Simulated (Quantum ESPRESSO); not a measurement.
# Bands by layer and vacuum level of the (100) face of wurtzite CdS (20-atom slab), part 2 of 5

Aim: the bands that angle-resolved photoemission would see on the (100) face of wurtzite CdS (20-atom slab), and the vacuum level. Spin–orbit coupling is left out of the bands unless a step names it.

Quantum ESPRESSO 7.5; DFT, PBEsol, plane waves, ultrasoft GBRV pseudopotentials, scalar-relativistic.

So far, gap on the k-mesh (eV): step 2 (self-consistent run) 1.24.

## Step 4: Projected DOS and spectra

projwfc.x splits the states by atom and shell, which the spectra need, since each shell has its own cross section.

Contents of projwfc.in:

```
&projwfc
  prefix = 'pes'
  outdir = './tmp'
  filpdos = 'pes'
  ngauss = 0
  degauss = 0.00882
  DeltaE = 0.05
  Emin = -28.01
  Emax = 13.99
/
```

Launch:

```sh
> OMP_NUM_THREADS=1 mpirun -n 8 projwfc.x -in projwfc.in > projwfc.out
```

What it wrote:

```text
[banner, memory and clock lines left out]
Program PROJWFC v.7.5 starts

          URL

     ./tmp/pes.save/

     IMPORTANT: XC functional enforced from input :
     Exchange-correlation= PBESOL
                           (   1   4  10   8   0   0   0)
     Any further DFT definition will be discarded
     Please, verify this is what you really want

     Check: negative core charge=   -0.000001

     negative rho (up, down):  2.076E-01 0.000E+00

     Gaussian broadening (read from input): ngauss,degauss=   0    0.008820

     Calling projwave ....
     one sub-group per band group will be used

     linear algebra parallelized on   4 procs

  Problem Sizes
  natomwfc =          130
  nx       =           65
  nbnd     =          117
  nkstot   =           12
  npwx     =         2945
  nkb      =          360

     Atomic states used for projection
     (read from pseudopotential files):

     state #   1: atom   1 (Cd ), wfc  1 (l=2 m= 1)
     state #   2: atom   1 (Cd ), wfc  1 (l=2 m= 2)
     state #   3: atom   1 (Cd ), wfc  1 (l=2 m= 3)
     state #   4: atom   1 (Cd ), wfc  1 (l=2 m= 4)
     state #   5: atom   1 (Cd ), wfc  1 (l=2 m= 5)
     state #   6: atom   1 (Cd ), wfc  2 (l=0 m= 1)
     state #   7: atom   1 (Cd ), wfc  3 (l=1 m= 1)
     state #   8: atom   1 (Cd ), wfc  3 (l=1 m= 2)
     state #   9: atom   1 (Cd ), wfc  3 (l=1 m= 3)
     state #  10: atom   2 (S  ), wfc  1 (l=0 m= 1)
     state #  11: atom   2 (S  ), wfc  2 (l=1 m= 1)
     state #  12: atom   2 (S  ), wfc  2 (l=1 m= 2)
     state #  13: atom   2 (S  ), wfc  2 (l=1 m= 3)
     state #  14: atom   3 (Cd ), wfc  1 (l=2 m= 1)
     state #  15: atom   3 (Cd ), wfc  1 (l=2 m= 2)
     state #  16: atom   3 (Cd ), wfc  1 (l=2 m= 3)
     state #  17: atom   3 (Cd ), wfc  1 (l=2 m= 4)
     state #  18: atom   3 (Cd ), wfc  1 (l=2 m= 5)
     state #  19: atom   3 (Cd ), wfc  2 (l=0 m= 1)
     state #  20: atom   3 (Cd ), wfc  3 (l=1 m= 1)
[...]
state #  23: atom   4 (S  ), wfc  1 (l=0 m= 1)
     state #  24: atom   4 (S  ), wfc  2 (l=1 m= 1)
     state #  25: atom   4 (S  ), wfc  2 (l=1 m= 2)
     state #  26: atom   4 (S  ), wfc  2 (l=1 m= 3)
[...]
state #  36: atom   6 (S  ), wfc  1 (l=0 m= 1)
     state #  37: atom   6 (S  ), wfc  2 (l=1 m= 1)
     state #  38: atom   6 (S  ), wfc  2 (l=1 m= 2)
     state #  39: atom   6 (S  ), wfc  2 (l=1 m= 3)
[...]
state #  49: atom   8 (S  ), wfc  1 (l=0 m= 1)
     state #  50: atom   8 (S  ), wfc  2 (l=1 m= 1)
     state #  51: atom   8 (S  ), wfc  2 (l=1 m= 2)
     state #  52: atom   8 (S  ), wfc  2 (l=1 m= 3)
[...]
state # 114: atom  18 (S  ), wfc  1 (l=0 m= 1)
     state # 115: atom  18 (S  ), wfc  2 (l=1 m= 1)
     state # 116: atom  18 (S  ), wfc  2 (l=1 m= 2)
     state # 117: atom  18 (S  ), wfc  2 (l=1 m= 3)
[...]
state # 119: atom  19 (Cd ), wfc  1 (l=2 m= 2)
     state # 120: atom  19 (Cd ), wfc  1 (l=2 m= 3)
     state # 121: atom  19 (Cd ), wfc  1 (l=2 m= 4)
     state # 122: atom  19 (Cd ), wfc  1 (l=2 m= 5)
     state # 123: atom  19 (Cd ), wfc  2 (l=0 m= 1)
     state # 124: atom  19 (Cd ), wfc  3 (l=1 m= 1)
     state # 125: atom  19 (Cd ), wfc  3 (l=1 m= 2)
     state # 126: atom  19 (Cd ), wfc  3 (l=1 m= 3)
     state # 127: atom  20 (S  ), wfc  1 (l=0 m= 1)
     state # 128: atom  20 (S  ), wfc  2 (l=1 m= 1)
     state # 129: atom  20 (S  ), wfc  2 (l=1 m= 2)
     state # 130: atom  20 (S  ), wfc  2 (l=1 m= 3)

 k =   0.0000000000  0.0000000000  0.0000000000
==== e(   1) =   -11.24100 eV ====
     psi = 0.123*[#  49]+0.123*[#  88]+0.087*[#  23]+0.087*[#  62]+0.087*[#  75]
          +0.087*[# 114]+0.058*[#  36]+0.058*[# 101]+0.034*[#  32]+0.034*[#  97]
          +0.034*[#  58]+0.034*[#  71]+0.029*[#  45]+0.029*[#  84]+0.014*[#   6]
          +0.014*[# 123]+0.011*[#  19]+0.011*[# 110]+0.007*[#  10]+0.007*[# 127]
          +0.004*[#   7]+0.004*[# 124]+0.003*[#  20]+0.003*[# 111]+0.002*[#   1]
          +0.002*[# 118]+0.002*[#   9]+0.002*[# 126]
    |psi|^2 = 0.999
==== e(   2) =   -11.18387 eV ====
     psi = 0.186*[#  23]+0.186*[# 114]+0.095*[#  49]+0.095*[#  88]+0.061*[#  36]
          +0.061*[# 101]+0.035*[#  32]+0.035*[#  97]+0.027*[#   6]+0.027*[# 123]
          +0.017*[#  19]+0.017*[# 110]+0.015*[#  45]+0.015*[#  84]+0.013*[#  10]
          +0.013*[# 127]+0.012*[#  59]+0.012*[#  72]+0.005*[#   7]+0.005*[# 124]
          +0.005*[#  46]+0.005*[#  85]+0.004*[#   1]+0.004*[# 118]+0.004*[#   9]
          +0.004*[# 126]+0.002*[#  33]+0.002*[#   3]+0.002*[#   4]+0.002*[#  98]
          +0.002*[#  22]+0.002*[# 113]+0.002*[# 120]+0.002*[# 121]+0.002*[#  20]
          +0.002*[#  62]+0.002*[#  75]+0.001*[#  58]+0.001*[#  71]+0.002*[# 111]
          +0.001*[#  53]+0.001*[#  66]+0.001*[#  17]
    |psi|^2 = 0.999
==== e(   3) =   -11.05977 eV ====
     psi = 0.209*[#  23]+0.209*[# 114]+0.120*[#  62]+0.120*[#  75]+0.026*[#  33]
          +0.026*[#  58]+0.026*[#  71]+0.026*[#  98]+0.026*[#   6]+0.026*[# 123]
          +0.015*[#  49]+0.015*[#  88]+0.013*[#  10]+0.013*[# 127]+0.011*[#  46]
          +0.011*[#  85]+0.009*[#  19]+0.009*[# 110]+0.006*[#   1]+0.006*[# 118]
          +0.005*[#   9]+0.005*[# 126]+0.004*[#  27]+0.004*[#  45]+0.004*[#  84]
          +0.004*[#  92]+0.004*[#  22]+0.004*[# 113]+0.003*[#  59]+0.003*[#  72]
[...]
+0.001*[# 111]
    |psi|^2 = 0.999
==== e(   4) =   -10.95299 eV ====
     psi = 0.160*[#  49]+0.160*[#  88]+0.148*[#  23]+0.148*[# 114]+0.039*[#  36]
[...]
+0.001*[#  40]+0.001*[#  79]
    |psi|^2 = 0.999
==== e(   5) =   -10.84206 eV ====
     psi = 0.150*[#  62]+0.150*[#  75]+0.121*[#  49]+0.121*[#  88]+0.046*[#  36]
[...]
|psi|^2 = 0.999
==== e(   6) =   -10.77188 eV ====
     psi = 0.164*[#  62]+0.164*[#  75]+0.119*[#  36]+0.119*[# 101]+0.076*[#  49]
[...]
+0.001*[#  97]+0.001*[# 127]
    |psi|^2 = 0.999
==== e(   7) =   -10.72078 eV ====
     psi = 0.253*[#  36]+0.253*[# 101]+0.097*[#  49]+0.097*[#  88]+0.024*[#  35]
[...]
|psi|^2 = 0.999
==== e(   8) =   -10.66222 eV ====
     psi = 0.192*[#  62]+0.192*[#  75]+0.137*[#  36]+0.137*[# 101]+0.029*[#  46]
[...]
+0.001*[#   9]+0.001*[#  58]+0.001*[#  71]+0.001*[# 126]
    |psi|^2 = 0.999
==== e(   9) =   -10.30338 eV ====
     psi = 0.333*[#  10]+0.333*[# 127]+0.029*[#   9]+0.029*[# 126]+0.024*[#  20]
[...]
+0.001*[#  14]+0.001*[# 105]
    |psi|^2 = 0.999
==== e(  10) =   -10.30324 eV ====
     psi = 0.332*[#  10]+0.332*[# 127]+0.029*[#   9]+0.029*[# 126]+0.024*[#  20]
[...]
+0.001*[#  25]+0.001*[# 116]
[...]
+0.001*[# 102]+0.001*[# 107]
[...]
+0.001*[#  71]
[...]
+0.002*[#  30]+0.002*[#  95]+0.001*[#  10]+0.001*[# 127]
[...]
+0.001*[#  18]+0.001*[# 109]
[...]
+0.001*[#  13]+0.001*[# 130]
[...]
+0.005*[#   5]+0.005*[# 122]
[...]
+0.005*[#  31]+0.005*[#  96]+0.002*[#  12]+0.002*[# 129]
[...]
+0.002*[#   1]+0.002*[# 118]
[...]
+0.001*[# 129]
[...]
+0.002*[#  63]+0.002*[#  76]+0.001*[#  30]+0.001*[#  95]
[...]
+0.002*[# 109]
[...]
+0.001*[#  76]+0.001*[#  19]+0.001*[# 110]+0.001*[#   6]
[...]
+0.001*[#  84]+0.001*[# 117]
[...]
+0.002*[#  30]+0.002*[#  95]
[...]
+0.001*[#  26]+0.001*[# 117]
[...]
+0.001*[#  15]+0.001*[# 106]+0.001*[# 122]
[...]
+0.002*[#  82]+0.002*[# 108]
[...]
+0.001*[# 109]+0.001*[#  54]+0.001*[#  67]
[...]
+0.004*[#   2]+0.004*[# 119]
[...]
+0.010*[#  12]+0.010*[# 129]
[...]
+0.003*[# 120]+0.001*[#  39]+0.001*[# 104]
[...]
+0.003*[# 122]+0.001*[#  28]+0.001*[#  93]
[...]
+0.001*[#  10]+0.001*[#  30]+0.001*[#  95]
[...]
+0.001*[# 123]
[...]
+0.001*[#  45]+0.001*[#  84]+0.001*[#  22]+0.001*[# 113]
[...]
+0.002*[#  84]+0.001*[#  48]+0.001*[#  87]
[...]
+0.001*[#  14]+0.001*[# 105]+0.001*[# 124]
[...]
+0.002*[#  98]+0.002*[#   9]+0.002*[# 126]
[...]
+0.001*[# 127]
[...]
+0.002*[# 126]
[...]
+0.001*[#  55]+0.001*[#  68]+0.001*[# 121]
[...]
+0.001*[#   7]+0.001*[#  36]+0.001*[# 101]+0.001*[# 124]
[...]
+0.001*[#  37]+0.001*[# 102]+0.001*[# 110]
[...]
+0.001*[#  69]+0.001*[#  75]+0.001*[#  43]+0.001*[#  82]
[...]
+0.002*[#   2]+0.002*[# 119]+0.001*[#  57]+0.001*[#  70]
[...]
+0.001*[# 130]
[...]
+0.002*[#  96]+0.001*[#  15]+0.001*[# 106]
[...]
+0.002*[#  86]+0.001*[#  34]+0.001*[#  57]+0.001*[#  70]
[...]
+0.001*[#  68]+0.001*[# 101]+0.001*[# 120]
[...]
+0.001*[#  49]+0.001*[#  88]+0.001*[# 121]
[...]
+0.001*[# 114]
[...]
+0.001*[#  16]+0.001*[# 107]+0.001*[#  24]+0.001*[# 115]
[...]
+0.001*[#  79]+0.001*[#  97]+0.001*[#  16]+0.001*[# 107]
[...]
+0.002*[#  65]+0.002*[#  72]+0.002*[#  78]
[...]
+0.001*[#   8]+0.001*[# 125]+0.001*[#  44]+0.001*[#  83]
[...]
+0.001*[#  70]
[...]
+0.001*[#  76]
[...]
+0.002*[#  87]
[...]
+0.001*[# 127]
[...]
+0.001*[#  74]
[...]
+0.002*[#   4]+0.002*[# 121]+0.001*[#  24]+0.001*[# 115]
[...]
+0.009*[#  25]+0.009*[# 116]+0.001*[#  64]+0.001*[#  77]
[...]
+0.006*[# 116]+0.004*[#  38]+0.004*[# 103]
[...]
+0.003*[# 101]+0.001*[#  10]+0.001*[#  32]+0.001*[#  97]
[...]
+0.001*[#  63]+0.001*[#  76]+0.001*[#  85]
[...]
k =   0.0000000000  0.1540003437  0.0000000000
[...]
+0.001*[#  56]+0.001*[#  69]+0.001*[#  79]+0.001*[#  87]
[...]
+0.002*[#  66]+0.002*[# 114]+0.001*[#   9]+0.001*[# 126]
[...]
+0.002*[#  43]+0.002*[#  82]+0.001*[# 113]
[...]
[... cut ...]
[...]
+0.002*[#  79]
[...]
+0.002*[#  79]
[...]
+0.002*[#  87]
[...]
+0.002*[#  87]
[...]
+0.001*[# 113]
[...]
+0.001*[# 113]
[...]
+0.001*[#  11]+0.001*[# 128]+0.001*[#  13]+0.001*[# 130]
[...]
+0.001*[#  11]+0.001*[# 128]+0.001*[#  13]+0.001*[# 130]
[...]
+0.002*[#  19]+0.002*[# 110]+0.001*[#  29]
[...]
+0.002*[#  19]+0.002*[# 110]+0.001*[#  29]
[...]
+0.001*[#   9]+0.001*[# 126]
[...]
+0.001*[#   9]+0.001*[# 126]
[...]
+0.001*[#  81]
[...]
+0.001*[#  81]
[...]
+0.002*[#  77]+0.002*[#  96]
[...]
+0.002*[#  77]+0.002*[#  96]
[...]
+0.002*[#  80]+0.002*[# 108]+0.001*[# 103]
[...]
+0.002*[#  80]+0.002*[# 108]+0.001*[# 103]
[...]
+0.002*[#  51]+0.002*[#  90]+0.001*[#  12]+0.001*[# 129]
[...]
+0.002*[#  51]+0.002*[#  90]+0.001*[#  12]+0.001*[# 129]
[...]
|psi|^2 = 0.998
==== e(  27) =    -6.33827 eV ====
     psi = 0.161*[#   3]+0.161*[# 120]+0.147*[#   1]+0.147*[# 118]+0.100*[#   4]
[...]
+0.001*[#  66]+0.001*[# 128]
    |psi|^2 = 0.998
==== e(  28) =    -6.33827 eV ====
     psi = 0.161*[#   3]+0.161*[# 120]+0.147*[#   1]+0.147*[# 118]+0.100*[#   4]
[...]
+0.001*[#  66]+0.001*[# 128]
    |psi|^2 = 0.998
==== e(  29) =    -6.32808 eV ====
     psi = 0.183*[#  42]+0.183*[#  81]+0.092*[#  40]+0.092*[#  79]+0.092*[#  57]
[...]
+0.001*[#  15]+0.001*[#  64]+0.001*[#  77]+0.001*[# 106]
    |psi|^2 = 0.998
==== e(  30) =    -6.32808 eV ====
     psi = 0.183*[#  42]+0.183*[#  81]+0.092*[#  40]+0.092*[#  79]+0.092*[#  57]
[...]
+0.001*[#  15]+0.001*[#  64]+0.001*[#  77]+0.001*[# 106]
    |psi|^2 = 0.998
==== e(  31) =    -6.20415 eV ====
     psi = 0.308*[#  44]+0.308*[#  83]+0.067*[#  14]+0.067*[# 105]+0.029*[#  30]
[...]
+0.003*[#  51]+0.003*[#  90]
    |psi|^2 = 0.998
==== e(  32) =    -6.20415 eV ====
     psi = 0.308*[#  44]+0.308*[#  83]+0.067*[#  14]+0.067*[# 105]+0.029*[#  30]
[...]
+0.003*[#  51]+0.003*[#  90]
    |psi|^2 = 0.998
==== e(  33) =    -6.19011 eV ====
     psi = 0.172*[#  31]+0.172*[#  96]+0.074*[#  55]+0.074*[#  68]+0.048*[#  43]
          +0.048*[#  82]+0.035*[#  54]+0.035*[#  67]+0.035*[#  28]+0.035*[#  93]
          +0.030*[#  40]+0.030*[#  79]+0.014*[#   3]+0.014*[# 120]+0.012*[#  29]
          +0.012*[#  94]+0.010*[#   4]+0.010*[# 121]+0.009*[#  42]+0.009*[#  81]
          +0.008*[#   5]+0.008*[# 122]+0.007*[#  57]+0.007*[#  70]+0.006*[#  38]
          +0.006*[# 103]+0.006*[#  44]+0.006*[#  83]+0.005*[#  17]+0.005*[# 108]
          +0.005*[#   2]+0.005*[# 119]+0.004*[#  30]+0.004*[#  95]+0.003*[#  53]
          +0.003*[#  66]+0.002*[#  27]+0.002*[#  41]+0.002*[#  80]+0.002*[#  92]
          +0.002*[#  64]+0.002*[#  77]+0.001*[#   1]+0.001*[#  51]+0.001*[#  90]
          +0.001*[# 118]+0.001*[#  63]+0.001*[#  76]
    |psi|^2 = 0.998
==== e(  34) =    -6.19011 eV ====
     psi = 0.172*[#  31]+0.172*[#  96]+0.074*[#  55]+0.074*[#  68]+0.048*[#  43]
          +0.048*
```

The job ended after 2.6 s (8 MPI ranks of AMD EPYC 9B45 (Zen 5), shared host).

This step gave:

| Item | Value |
| --- | --- |
| zero of energy | valence-band maximum |
| gap from the DOS mesh | 1.236 eV |
| share of occupied states in no projected shell | 0.0017 of the occupied states in the window |

The DOS has structure finer than the step of the table below, so its rows give means over 0.5 eV, whole bins alone (the curve runs from -12.8 to 6.20 eV). Peaks (eV: height): total -12.00: 36.5, -7.60: 140, -1.40: 27.4, 5.40: 20; Cd 4d -7.60: 132; S 3p -7.70: 6.47, -4.10: 10.3, -1.30: 21.2, 5.40: 3.53; S 3s -12.00: 26.1, -11.50: 11.4; Cd 5p -12.00: 5.98, 3.60: 5, 4.50: 4.93, 5.40: 9.38.

Table of DOS by E, zero at the valence-band maximum; means over each step; values in states/eV/cell:

```
E (eV)    total    Cd 4d     S 3p     S 3s    Cd 5p    Cd 5s
 -12.5     5.31    0.245   0.0136     3.76    0.673    0.619
 -12.0     25.9     2.08   0.0397     18.5     4.18     1.11
 -11.5     8.61    0.864   0.0563     6.06     1.29    0.333
 -11.0    0.163   0.0177  0.00110    0.115   0.0248  0.00475
 -10.5        0        0        0        0        0        0
 -10.0        0        0        0        0        0        0
  -9.5        0        0        0        0        0        0
  -9.0        0        0        0        0        0        0
  -8.5  0.00354  0.00326   2.7e-4        0        0        0
  -8.0     21.4     19.9     1.30   0.0384   0.0663   0.0608
  -7.5      118      113     4.10    0.275    0.458    0.336
  -7.0     52.8     49.9    0.792     1.03    0.698    0.332
  -6.5     7.48     6.66   0.0777    0.472    0.225   0.0404
  -6.0        0        0        0        0        0        0
  -5.5        0        0        0        0        0        0
  -5.0  0.00452        0  0.00261        0   7.2e-4  0.00113
  -4.5     3.00   0.0906     1.73   0.0214    0.293    0.852
  -4.0     16.4    0.751     9.37    0.271     1.18     4.72
  -3.5     9.41    0.584     5.32    0.321    0.723     2.43
  -3.0     7.65    0.474     4.47    0.334     1.10     1.26
  -2.5     11.3    0.566     7.17    0.260     2.25    0.999
  -2.0     14.3    0.685     9.92    0.176     2.87    0.601
  -1.5     22.4     1.20     16.8    0.192     3.57    0.570
  -1.0     21.3     1.18     17.0    0.118     2.67    0.243
  -0.5     12.6    0.765     10.7   0.0611    0.996   0.0749
   0.0     1.70    0.125     1.47  0.00269   0.0991  0.00357
   0.5  0.00213   1.7e-4  0.00184        0   1.1e-4        0
   1.0   0.0912   5.7e-4   0.0138   0.0182  0.00170   0.0550
   1.5    0.133   9.6e-4   0.0237   0.0245  0.00639   0.0741
   2.0    0.897  0.00728    0.214    0.149   0.0964    0.410
   2.5     2.25   0.0143    0.516    0.348    0.397    0.912
   3.0     6.34   0.0330     1.06    0.899     1.88     2.20
   3.5     13.0   0.0738     2.18     1.44     4.22     4.36
   4.0     12.3   0.0754     2.31    0.884     3.93     4.18
   4.5     11.9   0.0622     2.73    0.433     3.87     3.78
   5.0     7.59   0.0499     1.53    0.244     3.29     1.47
   5.5     16.3   0.0962     2.71    0.584     7.57     2.37
```

Sums over each group's atoms; a table of it gives point samples, which can step over narrow peaks. The DOS of the group by E, zero at the valence-band maximum; 7 of 25 lines; values in states/eV:

```
E (eV)  other layers: Cd 4d  other layers: S 3p  middle: Cd 4d  layer 3: Cd 4d  layer 2: Cd 4d  layer 1: Cd 4d  middle: S 3p
   -12                 1.32              0.0222          0.749           0.343          0.0995           0.130        0.0109
   -11              0.00139              8.4e-5              0               0          7.5e-4          6.3e-4             0
   -10                    0                   0              0               0               0               0             0
    -9                    0                   0              0               0               0               0             0
    -8                 5.16               0.423          0.506           0.984           0.211            3.48        0.0327
    -7                 23.5               0.374           7.26            2.52            12.5            1.40         0.105
    -6                    0                   0              0               0               0               0             0
    -5                    0                   0              0               0               0               0        5.6e-6
    -4                0.396                4.98          0.170          0.0888          0.0693          0.0766          2.27
    -3                0.247                2.28          0.106          0.0549          0.0434          0.0419         0.881
    -2                0.335                4.75          0.141          0.0741          0.0535          0.0516          2.21
    -1                0.593                8.50          0.235           0.133           0.117          0.0970          3.00
     0               0.0521               0.562        0.00967         0.00594          0.0207          0.0110         0.117
     1               1.6e-4             0.00361              0               0          7.4e-5          5.8e-5        1.3e-4
     2              0.00434               0.125        0.00143          5.9e-4          9.5e-4         0.00147        0.0514
     3               0.0170               0.504        0.00441         0.00395         0.00246         0.00615         0.211
     4               0.0384                1.20         0.0105         0.00992         0.00691          0.0124         0.356
     5               0.0180               0.530         0.0114         0.00301         0.00292         0.00183         0.305
     6               0.0261               0.766        0.00752         0.00352         0.00530         0.00744         0.310
```

This run's widths, added to any smearing of the DOS itself: Gaussian 0.45 eV, Lorentzian 0.2 eV plus 0.03 an eV of depth. Intensity against binding energy, zero at the valence-band maximum; values in % of the maximum within 13 eV:

```
binding energy (eV)  21.2 eV  60 eV  1486.7 eV  5414.7 eV
               -1.0    0.547  0.218      0.220      0.237
               -0.5     1.02  0.329      0.325      0.342
                0.0     4.25   1.03      0.949      0.941
                0.5     14.4   3.05       2.84       2.80
                1.0     21.1   4.06       4.28       4.44
                1.5     20.0   3.67       4.32       4.81
                2.0     13.6   2.62       3.16       3.82
                2.5     10.0   2.17       2.68       3.60
                3.0     7.43   1.94       2.39       3.51
                3.5     8.31   2.32       2.87       4.58
                4.0     9.84   2.59       3.40       5.67
                4.5     4.58   1.79       2.10       2.98
                5.0     2.53   1.95       1.95       2.15
                5.5     3.26   3.11       3.00       3.10
                6.0     6.41   6.62       6.24       6.33
                6.5     22.0   23.7       21.8       22.0
                7.0     66.2   69.2       66.1       66.3
                7.5     99.4   99.6       99.3       99.3
                8.0     45.2   47.6       44.0       43.8
                8.5     10.6   11.2       10.4       10.4
                9.0     4.20   4.38       4.19       4.30
                9.5     2.31   2.43       2.40       2.56
               10.0     1.48   1.62       1.68       1.95
               10.5     1.03   1.30       1.49       2.01
               11.0        -   1.62       2.18       3.64
               11.5        -   2.84       4.77       9.08
               12.0        -   3.00       6.95       14.1
               12.5        -   1.65       3.70       7.56
```

Maxima picked by a test of local sharpness, so broad peaks and shoulders can be missing; peaks within 0.45 eV of a curve's cut are left out. Valence peaks, by row:

```
photon energy (eV)  binding energy (eV)  height (% of the maximum within 13 eV)  main shell  its share (%)
              21.2                7.473                                     100       Cd 4d          97.02
              21.2                3.873                                   10.17        S 3p           82.2
              21.2                1.223                                    22.1        S 3p          89.41
                60                7.473                                     100       Cd 4d          99.64
              1487                11.97                                   6.959        S 3s          67.58
              1487                7.473                                     100       Cd 4d          99.38
              1487                1.273                                   4.632        S 3p          51.26
              5415                12.02                                   14.14        S 3s          78.98
              5415                7.473                                     100       Cd 4d          98.97
              5415                3.923                                   5.785       Cd 5s          48.77
              5415                1.323                                   5.009        S 3p          37.54
```

[end of part 2 of 5]

[Logs are printed without paths, hosts, clocks, repeated set-up lines and the standing remarks that a program may print on its own settings, such as how far it seeks lower states.]

[Hosts, paths, dates, database ids (printed as entryN), source tags and the programs' standing remarks are cut or masked in the printed files.]

[Maps of the electrostatic potential energy from the unnamed code leave out the sawtooth potential of an applied field or a dipole correction, so their vacuum need not be flat; work functions include it.]
